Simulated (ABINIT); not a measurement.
# A GW chain in ABINIT: Ca2Pb (Fm-3m), part 2 of 2

Wanted: ground state, empty states, screening and self-energy for Ca2Pb (Fm-3m).

ABINIT 10.8.3; PBEsol and many-body steps on it, plane waves. Known limits of the many-body steps: not at the basis limit; screening runs away on this mesh; screening head approximate; coarse k mesh.

So far. Step 2 (Ground state): The gap is indirect, with the least direct gap 0.08 eV higher. Step 3 (Empty states on the mesh, 2×2×2 mesh, 162 bands): On this mesh the gap is 0.319 eV.

### 4. Screening, 2×2×2 mesh, 148 bands, screening to 98 eV

The RPA dielectric matrix is built and inverted for each q.

This step: RPA screening on PBEsol with spin-orbit coupling, plane waves, norm-conserving pseudopotentials.

File run.abi:

```
acell 3*1.0 Angstrom
rprim 
  0.000000000000 3.801573480000 3.801573480000
  3.801573480000 0.000000000000 3.801573480000
  3.801573480000 3.801573480000 0.000000000000
ntypat 2
znucl 20 82
natom 3
typat 1 1 2
xred 
  0.750000000000 0.750000000000 0.750000000000
  0.250000000000 0.250000000000 0.250000000000
  0.000000000000 0.000000000000 0.000000000000
pp_dirpath "pseudos"
pseudos "Ca.upf, Pb.upf"
ecut 32
nspinor 2
ngkpt 2 2 2
nshiftk 1
shiftk 0 0 0
kptopt 1
chksymbreak 0
istwfk *1
occopt 1
irdwfk 1
optdriver 3
nband 148
ecuteps 3.6
inclvkb 0
awtr 1
symchi 1
indata_prefix "in"
outdata_prefix "out"
tmpdata_prefix "tmp"
```

The run is started by

```console
> OMP_NUM_THREADS=1 mpirun -n 4 abinit run.abi > log
```

Numbers of over 12 decimals in the logs are rounded to 6 here.

The program printed:

```text
.Version 10.8.3 of ABINIT. v10.8.2 released Aug 2026.

 Symmetries : space group Fm -3 m (#225); Bravais cF (face-center cubic)
[... echo of the input left out ...]
== DATASET  1 ==================================================================
-   mpi_nproc: 4, omp_nthreads: 1 (-1 if OMP is not activated)

--- !DatasetInfo
iteration_state: {dtset: 1, }
dimensions: {natom: 3, nkpt: 3, mband: 148, nsppol: 1, nspinor: 2, nspden: 1, mpw: 6434, }
cutoff_energies: {ecut:  32.0, pawecutdg:  -1.0, }
electrons: {nelect:   4.20000000E+01, charge:   0.00000000E+00, occopt:   1.00000000E+00, tsmear:   1.00000000E-02, }

 SCREENING: Calculation of the susceptibility and dielectric matrices

 Based on a program developped by R.W. Godby, V. Olevano, G. Onida, and L. Reining.
 Incorporated in ABINIT by V. Olevano, G.-M. Rignanese, and M. Torrent.
.Using double precision arithmetic ; gwpc =  8

[... cell and pseudopotentials left out ...]
--------------------------------------------------------------------------------

 ==== K-mesh for the wavefunctions ====
 Number of points in the irreducible wedge :     3
[... list of points left out ...]
 Together with 48 symmetry operations and time-reversal symmetry
 yields     8 points in the full Brillouin Zone.

 ==== Q-mesh for the screening function ====
 Number of points in the irreducible wedge :     3
[... list of points left out ...]
 Together with 48 symmetry operations and time-reversal symmetry
 yields     8 points in the full Brillouin Zone.

 setmesh: FFT mesh size selected  =    36x   36x   36
          total number of points  =        46656

 vcoul_init : cutoff-mode = AUXILIARY_FUNCTION
 q-points for optical limit:   1
     1)      0.000010    0.000020    0.000030

- screening: taking advantage of time-reversal symmetry
- Maximum band index for partially occupied states nbvw = 42
- Remaining bands to be divided among processors   nbcw = 106
- Number of bands treated by each node ~26

 Number of electrons calculated from density =   42.0000; Expected =   42.0000
 average of density, n =  0.056641
 r_s =    1.6153
 omega_plasma =   22.9574 [eV]

 calculating chi0 at frequencies [eV] :
  1    0.000000E+00    0.000000E+00
  2    0.000000E+00    2.295736E+01

--------------------------------------------------------------------------------
  q-point number  1        q = ( 0.000000, 0.000000, 0.000000) [r.l.u.]
--------------------------------------------------------------------------------
[... chi0 elements left out ...]
 For q-point:  0.000010 0.000020 0.000030
  dielectric constant =  94.8482
  dielectric constant without local fields = 123.9520

  Average fulfillment of the sum rule on Im[epsilon] for q-point    1 :     43.44  [%]
[... wings left out ...]
  q-point number  2        q = ( 0.500000, 0.000000, 0.000000) [r.l.u.]
--------------------------------------------------------------------------------
[... chi0 elements left out ...]
  Average fulfillment of the sum rule on Im[epsilon] for q-point    2 :     50.51  [%]

 [... 1 further q-points ...]
```

Elapsed: 88 s, on 4 MPI ranks of AMD EPYC 7571, shared host; peak memory 1.7 GiB; 5.9 min of CPU time.

Numbers from this step:

```yaml
eps_infinity_with_local_fields_on_this_mesh_along_the_program_s_q_direction: 94.85
the_same_without_local_fields: 124.0
plasma_frequency: 22.96 eV
plane_waves_in_the_screening_matrix: 259
```

Local fields lower ε∞ by 23 %. The value itself is an artefact of the mesh, where one narrow direct gap carries too much weight.

### 5. Self-energy, 2×2×2 mesh, 148 bands, screening to 98 eV

The self-energy is evaluated for the states that the input lists, and the levels follow from it, in one-shot runs by the linearised quasiparticle equation.

This step: G0W0 on PBEsol with spin-orbit coupling, plane waves, norm-conserving pseudopotentials.

run.abi: that of step 4 with these lines changed.

```diff
@@ -25,8 +25,19 @@
 irdwfk 1
-optdriver 3
+optdriver 4
 nband 148
+gwcalctyp 0
+ecutsigx 32
+symsigma 0
+nkptgw 3
+kptgw 
+  0.5000000000 0.0000000000 0.0000000000
+  0.5000000000 0.5000000000 0.0000000000
+  0.0000000000 0.0000000000 0.0000000000
+bdgw 
+  39 46
+  39 46
+  39 48
 ecuteps 3.6
-inclvkb 0
-awtr 1
-symchi 1
+irdscr 1
+ppmodel 1
 indata_prefix "in"
```

The program printed:

```text
.Version 10.8.3 of ABINIT. v10.8.2 released Aug 2026.

 Symmetries : space group Fm -3 m (#225); Bravais cF (face-center cubic)
[... echo of the input left out ...]
== DATASET  1 ==================================================================
-   mpi_nproc: 4, omp_nthreads: 1 (-1 if OMP is not activated)

--- !DatasetInfo
iteration_state: {dtset: 1, }
dimensions: {natom: 3, nkpt: 3, mband: 148, nsppol: 1, nspinor: 2, nspden: 1, mpw: 6434, }
cutoff_energies: {ecut:  32.0, pawecutdg:  -1.0, }
electrons: {nelect:   4.20000000E+01, charge:   0.00000000E+00, occopt:   1.00000000E+00, tsmear:   1.00000000E-02, }

 SIGMA: Calculation of the GW corrections

 Based on a program developped by R.W. Godby, V. Olevano, G. Onida, and L. Reining.
 Incorporated in ABINIT by V. Olevano, G.-M. Rignanese, and M. Torrent.
.Using double precision arithmetic ; gwpc =  8

[... cell and pseudopotentials left out ...]
--------------------------------------------------------------------------------

 ==== K-mesh for the wavefunctions ====
 Number of points in the irreducible wedge :     3
[... list of points left out ...]
 Together with 48 symmetry operations and time-reversal symmetry
 yields     8 points in the full Brillouin Zone.

 ==== Q-mesh for screening function ====
 Number of points in the irreducible wedge :     3
[... list of points left out ...]
 Together with 48 symmetry operations and time-reversal symmetry
 yields     8 points in the full Brillouin Zone.

 vcoul_init : cutoff-mode = AUXILIARY_FUNCTION
 q-points for optical limit:   1
     1)      0.000010    0.000020    0.000030
 setmesh: FFT mesh size selected  =    54x   54x   54
          total number of points  =       157464

 Number of electrons calculated from density =   42.0000; Expected =   42.0000
 average of density, n =  0.056641
 r_s =    1.6153
 omega_plasma =   22.9574 [eV]

 === KS Band Gaps ===
  >>>> For spin  1
   Minimum direct gap =   0.3993 [eV], located at k-point      :   0.5000  0.5000  0.0000
   Fundamental gap    =   0.3187 [eV], Top of valence bands at :   0.5000  0.0000  0.0000
                                       Bottom of conduction at :   0.5000  0.5000  0.0000
 SIGMA fundamental parameters:
 PLASMON POLE MODEL  1
 number of plane-waves for SigmaX                 6375
 number of plane-waves for SigmaC and W            259
 number of plane-waves for wavefunctions          6375
 number of bands                                   148
 number of independent spin polarizations            1
 number of spinorial components                      2
 number of k-points in IBZ                           3
 number of q-points in IBZ                           3
 number of symmetry operations                      48
 number of k-points in BZ                            8
 number of q-points in BZ                            8
 number of frequencies for dSigma/dE                 9
 frequency step for dSigma/dE [eV]                0.25
 number of omega for Sigma on real axis              0
 max omega for Sigma on real axis  [eV]           0.00
 zcut for avoiding poles [eV]                     0.10

 EPSILON^-1 parameters (SCR file):
 dimension of the eps^-1 matrix on file            259
 dimension of the eps^-1 matrix used               259
 number of plane-waves for wavefunctions          6375
 number of bands                                   148
 number of q-points in IBZ                           3
 number of frequencies                               2
 number of real frequencies                          1
 number of imag frequencies                          1

 matrix elements of self-energy operator (all in [eV])

 Perturbative Calculation

--- !SelfEnergy_ee
iteration_state: {dtset: 1, }
kpoint     : [   0.500,    0.000,    0.000, ]
spin       : 1
KS_gap     :    1.834
QP_gap     :    2.112
Delta_QP_KS:    0.278
data: !SigmaeeData |
     Band     E0 <VxcDFT>   SigX SigC(E0)      Z dSigC/dE  Sig(E)    E-E0       E
       39   4.270 -10.692 -11.704   1.333   0.791  -0.265 -10.438   0.254   4.524
       40   4.270 -10.692 -11.704   1.333   0.791  -0.265 -10.438   0.254   4.524
       41   4.928 -10.676 -11.293   1.004   0.789  -0.268 -10.371   0.306   5.234
       42   4.928 -10.676 -11.293   1.004   0.789  -0.268 -10.371   0.306   5.234
       43   6.762  -9.149  -4.677  -3.730   0.786  -0.273  -8.566   0.583   7.345
       44   6.762  -9.149  -4.677  -3.730   0.786  -0.273  -8.566   0.583   7.345
       45   6.899 -10.472  -5.124  -4.068   0.770  -0.299  -9.487   0.986   7.885
       46   6.899 -10.472  -5.124  -4.068   0.770  -0.299  -9.487   0.986   7.885

--- !SelfEnergy_ee
iteration_state: {dtset: 1, }
kpoint     : [   0.500,    0.500,    0.000, ]
spin       : 1
KS_gap     :    0.399
QP_gap     :    0.797
Delta_QP_KS:    0.398
data: !SigmaeeData |
     Band     E0 <VxcDFT>   SigX SigC(E0)      Z dSigC/dE  Sig(E)    E-E0       E
       39   4.226 -10.294 -11.644   1.442   0.791  -0.264 -10.222   0.072   4.299
       40   4.226 -10.294 -11.644   1.442   0.791  -0.264 -10.222   0.072   4.299
[...]
--- !SelfEnergy_ee
iteration_state: {dtset: 1, }
kpoint     : [   0.000,    0.000,    0.000, ]
spin       : 1
KS_gap     :    0.876
QP_gap     :    1.056
Delta_QP_KS:    0.179
data: !SigmaeeData |
     Band     E0 <VxcDFT>   SigX SigC(E0)      Z dSigC/dE  Sig(E)    E-E0       E
[...]
44   5.560  -8.798  -4.781  -3.319   0.801  -0.248  -8.239   0.559   6.120
       45   6.500 -11.602  -5.788  -4.145   0.764  -0.309 -10.326   1.276   7.775
       46   6.500 -11.602  -5.788  -4.144   0.764  -0.309 -10.326   1.276   7.776
       47   6.500 -11.602  -5.788  -4.145   0.764  -0.309 -10.326   1.276   7.776
       48   6.500 -11.602  -5.788  -4.145   0.764  -0.309 -10.326   1.275   7.775

 New Fermi energy :        2.005419E-01 Ha ,    5.457023E+00 eV

 === QP Band Gaps ===
  >>>> For spin  1
   Minimum direct gap =   0.7971 [eV], located at k-point      :   0.5000  0.5000  0.0000
   Fundamental gap    =   0.4465 [eV], Top of valence bands at :   0.5000  0.0000  0.0000
                                       Bottom of conduction at :   0.5000  0.5000  0.0000

== END DATASET(S) ==============================================================
================================================================================

 -outvars: echo values of variables after computation  --------
           etotal      0.0000000000E+00
            nband         148
             nkpt           3
          spgroup         225
 [... the other variables as echoed above ...]

 Calculation completed.
```

Elapsed: 3.3 min, on 4 MPI ranks; peak memory 2 GiB; 13 min of CPU time.

Numbers from this step:

- G0W0 gap on the points computed: 0.4460 eV
- starting gap on the mesh: 0.3186 eV
- k of the valence top: 0.5, 0, 0
- k of the conduction bottom: 0.5, 0.5, 0
- Z at the valence top: 0.789
- Z at the conduction bottom: 0.793
- least direct G0W0 gap on the computed points: 0.7970 eV

The gap on the mesh goes from 0.32 eV to 0.45 eV, a correction of +0.13 eV.

Limits: finite bands, cutoff and mesh; screening head approximate; coarse k mesh. v1 is the top filled band, c1 the lowest empty one. Levels before and after the correction, in eV, zero at the valence-band top of each column:

```tsv
	conduction bottom	valence top
Kohn-Sham	0.32	0.00
G0W0	0.45	0.00
```

```tsv
	level	energy (eV)
Kohn-Sham	(0.5 0 0) v3	-0.658
Kohn-Sham	(0.5 0 0) v2-v1	0.000
Kohn-Sham	(0.5 0 0) c1-c2	1.834
Kohn-Sham	(0.5 0 0) c3	1.971
Kohn-Sham	(0.5 0.5 0) v3	-0.702
Kohn-Sham	(0.5 0.5 0) v2-v1	-0.081
Kohn-Sham	(0.5 0.5 0) c1-c2	0.319
Kohn-Sham	(0.5 0.5 0) c3	1.235
G0W0	(0.5 0 0) v3	-0.710
G0W0	(0.5 0 0) v2-v1	0.000
G0W0	(0.5 0 0) c1-c2	2.111
G0W0	(0.5 0 0) c3	2.651
G0W0	(0.5 0.5 0) v3	-0.935
G0W0	(0.5 0.5 0) v2-v1	-0.351
G0W0	(0.5 0.5 0) c1-c2	0.446
G0W0	(0.5 0.5 0) c3	1.807
```

### 6. Where the time went

Times are wall times on 4 MPI ranks of AMD EPYC 7571, shared host, good to a factor of about two.

```tsv
step	time	share	memory (GiB)
ground state	3.8 min	22 %	0.53
empty states on the mesh	8.5 min	50 %	0.51
screening	88 s	9 %	1.7
self-energy	3.3 min	19 %	2.0
```

### 7. Outcome

- PBEsol gap: 0.32 eV, indirect
- G0W0 gap on the mesh: 0.45 eV
- GW settings: 2×2×2 mesh, 148 bands, screening to 98 eV, Godby-Needs plasmon pole
- known limits: not at the basis limit; screening runs away on this mesh; screening head approximate; coarse k mesh

G0W0 moves the gap on the mesh from 0.32 eV to 0.45 eV (+0.13 eV), with Z of 0.79 and 0.79 at the edges. Local fields lower the RPA ε∞ on this mesh from 123.95 to 94.85; a Γ-centred mesh this coarse tends to raise both, most where the direct gap is narrow, while a short band sum lowers them. The dearest step here is «empty states on the mesh». Bands and cutoff are finite, so the gap is not at the basis limit. The miss can reach some tenths of an eV and take either sign; the mesh is an error of its own. The 2×2×2 mesh is coarse for this cell, which bears on the long-range parts of exchange and screening. On this mesh the RPA ε∞ passes 90, more than nearly any semiconductor shows; a coarse mesh does this where one point with a narrow direct gap carries much weight. The screening is then too strong, and the G0W0 gap should not be taken as the material's. The long-wavelength limit of the screening leaves out the non-local commutator, which shifts ε∞.

[Paths, hosts, dates, memory and timing lines, banners, echoed tables and standing remarks are left out of the program output.]

[Logs are printed without paths, hosts, clocks, repeated set-up lines and the standing remarks that a program may print on its own settings, such as how far it seeks lower states.]

[Runs of the session that timed out or met a known fault of the program may be left out.]

[Hosts, paths, dates, database ids (printed as entryN), source tags and the programs' standing remarks are cut or masked in the printed files.]

[G0W0 gaps are taken among the corrected bands and points alone; a level outside them can change the order at an edge.]

[Where the unnamed code stands beside ABINIT at settings called matched, ABINIT's density can come from a denser mesh and the files from another edition; pairs whose starting gaps differed by over 0.03 eV were left out, so agreement reads better than it is.]
